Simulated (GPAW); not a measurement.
## MnH2O2 (P1): the O K absorption edge

What does one-electron theory with a core hole give for the O K edge of MnH2O2 (P1)?

Main program and level: GPAW 26.7.0; X-ray absorption from dipole matrix elements to empty bands, plane-wave PAW LDA.

### Step 1. Set-up

It takes space group P1 (No. 1, triclinic). Conventional cell: a = 3.370 Å, b = 3.375 Å, c = 5.005 Å, α = 82.38°, β = 87.95°, γ = 60.09°. Nearest to Mn lie 6 O at 2.20 to 2.27 Å. O has 2 H at 0.97 to 2.24 Å and 3 Mn at 2.20 to 2.27 Å nearest. Nearest to O lie 1 H at 0.98 Å and 3 Mn at 2.21 to 2.24 Å. Nearest to H lie 1 O at 0.97 Å. Nearest to H lie 1 O at 0.98 Å. Farther neighbours and most contacts between anions are not listed.

### Step 2. The field without a hole

A plain self-consistent run shows whether there is a gap and which moments survive; both decide the set-up of the core-hole run.

File scf.py:

```python
import numpy as np
from ase import Atoms
from ase.parallel import parprint, paropen
from gpaw import GPAW, PW, FermiDirac, Mixer, MixerDif, setup_paths
from gpaw.test import gen
setup_paths.insert(0, '.')
gen('O', name='nch1s', xcname='LDA', corehole=(1, 0, 0), write_xml=True)
from gpaw.mpi import world
world.barrier()

atoms = Atoms('MnO2H2',
    cell=[[3.370109, 0, 0],
     [1.682788, 2.925452, 0],
     [0.179454, 0.662222, 4.957896]],
    scaled_positions=[[0.948424, 0.005859, 0.0231],
     [0.263386, 0.406008, 0.801112],
     [0.62473, 0.620003, 0.239209],
     [0.155051, 0.449318, 0.615968],
     [0.56977, 0.581334, 0.431005]],
    magmoms=[4.0, 0.0, 0.0, 0.0, 0.0],
    pbc=True)
atoms.calc = calc = GPAW(legacy_gpaw=True, mode=PW(500, force_complex_dtype=True), xc='LDA', setups={1: 'nch1s'},
    kpts={'size': (7, 7, 4), 'gamma': True}, occupations=FermiDirac(0.05),
    charge=0, mixer=MixerDif(0.05, 8, 50), maxiter=150,
    convergence={'density': 0.0001, 'eigenstates': 1e-6}, txt='scf.txt')
energy = atoms.get_potential_energy() + calc.get_reference_energy()
ef = calc.get_fermi_level()
out = dict(energy=energy, fermi=ef, forces=atoms.get_forces().tolist(), magmoms=atoms.get_magnetic_moments().tolist())
parprint(f'all-electron energy {energy:.4f} eV, Fermi level {ef:.4f} eV')
ev = np.array([[calc.get_eigenvalues(k, s) for k in range(len(calc.get_ibz_k_points()))] for s in range(calc.get_number_of_spins())])
out['homo'], out['lumo'], out['counts'] = ev[ev < ef].max(), ev[ev > ef].min(), sorted(set((ev < ef).sum((0, 2)).tolist()))
out['filled'] = (ev[:, 0] < ef).sum(1).tolist()
import json
with paropen('out.json', 'w') as f:
    json.dump(out, f)
```

Run with:

```
$ OMP_NUM_THREADS=1 mpirun -n 4 gpaw python scf.py
```

Numbers of over 12 decimals in the logs are rounded to 6 here.

The program printed:

```text
Input parameters:
  convergence: {density: 0.0001,
                eigenstates: 1e-06}
  kpts: {gamma: True,
         size: (7, 7, 4)}
  maxiter: 150
  mixer: {backend: pulay,
          beta: 0.05,
          method: difference,
          nmaxold: 8,
          weight: 50}
  mode: {ecut: 500.0,
         force_complex_dtype: True,
         name: pw}
  occupations: {fixmagmom: False,
                name: fermi-dirac,
                width: 0.05}
  setups: {1: nch1s}

Initialize ...

[... PAW data sets ...]

Reference energy: -35535.546027  # eV

Spin-polarized calculation.
Initial magnetic moment: 4.000000

[... convergence settings ...]
Symmetries present (total): 1
  [... symmetry matrices ...]

196 k-points: 7 x 7 x 4 Monkhorst-Pack grid + [0.000000,0.000000,1/8]
99 k-points in the irreducible part of the Brillouin zone
       k-points in crystal coordinates                weights
   0:     0.00000000    0.00000000    0.00000000          1/196
   1:     0.00000000    0.00000000    0.25000000          2/196
   2:     0.00000000    0.00000000    0.50000000          1/196
   3:     0.00000000    0.14285714   -0.25000000          2/196
   4:     0.00000000    0.14285714    0.00000000          2/196
   5:     0.00000000    0.14285714    0.25000000          2/196
   6:     0.00000000    0.14285714    0.50000000          2/196
   7:     0.00000000    0.28571429   -0.25000000          2/196
   8:     0.00000000    0.28571429    0.00000000          2/196
   9:     0.00000000    0.28571429    0.25000000          2/196
          ...
  98:     0.42857143    0.42857143    0.50000000          2/196

Wave functions: Plane wave expansion
  Cutoff energy: 500.000 eV
  Number of coefficients (min, max): 1229, 1261
  Pulay-stress correction: 0.000000 eV/Ang^3 (de/decut=0.000000)
  Using FFTW library
  Wavefunction extrapolation:
    Improved wavefunction reuse through dual PAW basis

Occupation numbers: Fermi-Dirac:
  width: 0.0500  # eV

Eigensolver
   Davidson(niter=2)

Densities:
  Coarse grid: 18*18*27 grid
  Fine grid: 36*36*54 grid
  Total Charge: 0.000000

Density mixing:
  Method: difference
  Backend: pulay
  Linear mixing parameter: 0.05
  old densities: 8
  Width of damping distribution: 1.1
  Damping of long wavelength oscillations: 50

[... Hamiltonian set-up ...]
Number of atoms: 5
Number of atomic orbitals: 23
Number of bands in calculation: 23
Number of valence electrons: 29
Bands to converge: occupied

... initialized

Initializing position-dependent things.

Density initialized from atomic densities
Creating initial wave functions:
  23 bands from LCAO basis set

         O
        H
            H
             O

            Mn

Atomic positions and initial magnetic moments

Positions:
   0 Mn     3.210297    0.032438    0.114527    ( 0.0000,  0.0000,  4.0000)
   1 O      1.714628    1.718271    3.971830    ( 0.0000,  0.0000,  0.0000)
   2 O      3.191669    1.972198    1.185973    ( 0.0000,  0.0000,  0.0000)
   3 H      1.389184    1.722366    3.053905    ( 0.0000,  0.0000,  0.0000)
   4 H      2.975794    1.986086    2.136878    ( 0.0000,  0.0000,  0.0000)

Unit cell:
           periodic     x           y           z      points  spacing
  1. axis:    yes    3.370109    0.000000    0.000000    18     0.1622
  2. axis:    yes    1.682788    2.925452    0.000000    18     0.1611
  3. axis:    yes    0.179454    0.662222    4.957896    27     0.1836

  Lengths:   3.370109   3.374914   5.005145
  Angles:   82.382152  87.945282  60.091486

Effective grid spacing dv^(1/3) = 0.1774

iter:   1   -35.784480                   +4.0023
iter:   2   -35.385341   -0.76  -0.97    +4.7007
iter:   3   -33.565752   -1.10  -1.02    +4.9730
iter:   4   -33.541688   -2.66  -1.40    +4.9498
iter:   5   -33.488048   -2.05  -1.43    +4.9766
iter:   6   -33.464582   -2.35  -1.97    +4.9874
iter:   7   -33.440608   -2.73  -2.06    +4.9995
iter:   8   -33.440573   -4.59  -2.75    +4.9996
iter:   9   -33.440302c  -4.07  -2.77    +4.9999
iter:  10   -33.439525c  -4.32  -2.83    +5.0000
iter:  11   -33.439493c  -5.20  -3.25    +5.0000
iter:  12   -33.439488c  -5.65  -3.58    +5.0000
iter:  13   -33.439488c  -6.72c -4.22c   +5.0000

Converged after 13 iterations.

Dipole moment: (0.827956, -0.456926, -2.156012) |e|*Ang

Total magnetic moment: (0.000000, 0.000000, 4.999993)
Local magnetic moments:
   0 Mn ( 0.000000,  0.000000,  4.380465)
   1 O  ( 0.000000,  0.000000,  0.075290)
   2 O  ( 0.000000,  0.000000,  0.077067)
   3 H  ( 0.000000,  0.000000,  0.004536)
   4 H  ( 0.000000,  0.000000,  0.004492)

Energy contributions relative to reference atoms: (reference = -35535.546027)

Kinetic:        +28.051680
Potential:      -26.881414
External:        +0.000000
XC:             -34.753609
Entropy (-ST):   -0.000606
Local:           +0.144159
SIC:             +0.000000
--------------------------
Free energy:    -33.439791
Extrapolated:   -33.439488

Spin contamination: 0.000000 electrons
Showing only first 2 kpts
                      Up                     Down
 Kpt  Band  Eigenvalues  Occupancy  Eigenvalues  Occupancy
  0    12      1.30355    1.00000      4.09810    0.00022
  0    13      1.34939    1.00000      5.21984    0.00000
  0    14      1.46066    1.00000      5.29353    0.00000
  0    15      3.22488    0.99988      5.39133    0.00000

  1    12      1.29924    1.00000      4.70482    0.00000
  1    13      1.34640    1.00000      5.22303    0.00000
  1    14      1.44950    1.00000      5.28626    0.00000
  1    15      3.28148    0.99964      5.40530    0.00000

Fermi level: 3.67761

Gap: 0.201 eV
Transition (v -> c):
  (s=0, k=1, n=16, [0.00, 0.00, 0.25]) -> (s=0, k=0, n=17, [0.00, 0.00, 0.00])
Direct/indirect transitions are different
Direct gap: 0.221 eV
Transition at: (s=0, k=0, n=16, [0.00, 0.00, 0.00])

Forces in eV/Ang:
  0 Mn   -0.05327    0.02763    0.01013
  1 O     0.10451    0.05616    0.89187
  2 O     0.08789   -0.04125   -0.91958
  3 H    -0.12066   -0.06133   -0.48849
  4 H    -0.00652    0.01814    0.50836
Scalar-relativistic atomic LDA calculation for O (Oxygen, Z=8)
Core hole in 1s state (1s occupation: 2.0)
300 radial gridpoints.
|------------------------------------------------|
|------------------------------------------------|
[... the atom generator's iteration count ...]

Energy contributions:
-------------------------
Kinetic:      +74.266897
XC:            -7.772280
Potential:   -141.018865
-------------------------
Total:        -74.524248

state      eigenvalue         ekin         rmax
-----------------------------------------------
1s^2.0 :   -18.772897    28.821965        0.130
2s^2.0 :    -0.872866     3.204810        0.874
2p^4.0 :    -0.337925     2.553337        0.813
-----------------------------------------------
(units: Bohr and Hartree)

Generating PAW setup
Kinetic energy of the core from tauc = 57.689706
Cutoffs:
rc(s)=1.300
rc(p)=1.130
rc(d)=1.170
rc(vbar)=1.300
rc(comp)=1.260
rc(nct)=1.300

Kinetic energy of the core states: 57.643930
Charge: 0.0
Core electrons: 2.0
Valence electrons: 6.0
Pseudo-core charge: 0.000776
Shape function alpha=6.299
Pseudo-electron charge 5.666261
state    eigenvalue         norm
--------------------------------
2s(2) :    -0.872866     1.079797
*s    :     0.127134
2p(4) :    -0.337925     0.876472
*p    :     0.662075
*d    :     0.000000
--------------------------------

Diagonalizing with gridspacing h=0.050

state   all-electron     PAW
-------------------------------
2s:      -0.872866    -0.873954
2p:      -0.337925    -0.341740
*d:                    0.050276
*f:                    0.077289
-------------------------------
all-electron energy -35568.9855 eV, Fermi level 3.6776 eV
```

Wall time 26 s (4 MPI ranks of Intel Xeon Platinum 8488C (Sapphire Rapids), shared host); peak memory 0.23 GiB; 1.7 min of CPU time.

The mesh shows a gap of only 0.20 eV, so the system is treated as a metal and the core electron is put at the Fermi level (neutral cell).

Site moments (μB): 4.38, 0.07, 0.08, 0.01, 0.00.

### Step 3. Reference energy of the supercell

The photon energy needs a difference of total energies, so the cell and mesh of the coming hole run are first run without a hole.

scf.py: that of step 2 with these lines changed.

```diff
@@ -10,15 +10,25 @@
 
-atoms = Atoms('MnO2H2',
-    cell=[[3.370109, 0, 0],
-     [1.682788, 2.925452, 0],
-     [0.179454, 0.662222, 4.957896]],
-    scaled_positions=[[0.948424, 0.005859, 0.0231],
-     [0.263386, 0.406008, 0.801112],
-     [0.62473, 0.620003, 0.239209],
-     [0.155051, 0.449318, 0.615968],
-     [0.56977, 0.581334, 0.431005]],
-    magmoms=[4.0, 0.0, 0.0, 0.0, 0.0],
+atoms = Atoms('Mn3O6H6',
+    cell=[[-1.866775, 2.26323, -4.957896],
+     [5.052897, 2.925452, 0],
+     [5.05743, -2.925452, 0]],
+    scaled_positions=[[0.9769, 0.32774733, 0.29878833],
+     [0.9769, 0.66108067, 0.63212167],
+     [0.9769, 0.994414, 0.965455],
+     [0.198888, 0.62550467, 0.41838467],
+     [0.198888, 0.958838, 0.751718],
+     [0.198888, 0.29217133, 0.08505133],
+     [0.760791, 0.701315, 0.842103],
+     [0.760791, 0.03464833, 0.17543633],
+     [0.760791, 0.36798167, 0.50876967],
+     [0.384032, 0.55655167, 0.49126567],
+     [0.384032, 0.889885, 0.824599],
+     [0.384032, 0.22321833, 0.15793233],
+     [0.568995, 0.72114767, 0.70880867],
+     [0.568995, 0.054481, 0.042142],
+     [0.568995, 0.38781433, 0.37547533]],
+    magmoms=[4.0, 4.0, 4.0, 0.0, 0.0, 0.0, 0.0, 0.0, 0.0, 0.0, 0.0, 0.0, 0.0, 0.0, 0.0],
     pbc=True)
-atoms.calc = calc = GPAW(legacy_gpaw=True, mode=PW(500, force_complex_dtype=True), xc='LDA', setups={1: 'nch1s'},
-    kpts={'size': (7, 7, 4), 'gamma': True}, occupations=FermiDirac(0.05),
+atoms.calc = calc = GPAW(legacy_gpaw=True, mode=PW(500, force_complex_dtype=True), xc='LDA', setups={3: 'nch1s'},
+    kpts={'size': (3, 3, 4), 'gamma': True}, occupations=FermiDirac(0.1),
     charge=0, mixer=MixerDif(0.05, 8, 50), maxiter=150,
```

The program printed:

```text
Input parameters:
  convergence: {density: 0.0001,
                eigenstates: 1e-06}
  kpts: {gamma: True,
         size: (3, 3, 4)}
  maxiter: 150
  mixer: {backend: pulay,
          beta: 0.05,
          method: difference,
          nmaxold: 8,
          weight: 50}
  mode: {ecut: 500.0,
         force_complex_dtype: True,
         name: pw}
  occupations: {fixmagmom: False,
                name: fermi-dirac,
[...]
2s(2) :    -0.872866     1.079797
*s    :     0.127134
2p(4) :    -0.337925     0.876472
*p    :     0.662075
*d    :     0.000000
--------------------------------

Diagonalizing with gridspacing h=0.050

state   all-electron     PAW
-------------------------------
2s:      -0.872866    -0.873954
2p:      -0.337925    -0.341740
*d:                    0.050276
*f:                    0.077289
-------------------------------
all-electron energy -106706.9598 eV, Fermi level 3.7796 eV
[key lines of the parts left out:]
Converged after 15 iterations.
Dipole moment: (-5.594082, 4.782753, -6.469730) |e|*Ang
Free energy:   -100.328068
Fermi level: 3.77955
```

Elapsed: 50 s, on 4 MPI ranks; peak memory 0.38 GiB; 3.3 min of CPU time.

Reference energy: -106706.960 eV with the cores included.

[end of part 1 of 3]

[Banner, clock and machine lines of the logs are left out without a mark of their own.]

[Logs are printed without paths, hosts, clocks, repeated set-up lines and the standing remarks that a program may print on its own settings, such as how far it seeks lower states.]

[Hosts, paths, dates, database ids (printed as entryN), source tags and the programs' standing remarks are cut or masked in the printed files.]

[Lists of maxima count a maximum above −3 eV only where it reaches 4 % of the highest in the window and stands out from its surroundings by 2 % of it (1.5 % where it reaches 55 %); shoulders and weaker maxima are passed over, and of the rest the first, up to two pre-edge ones and the few strongest are named.]
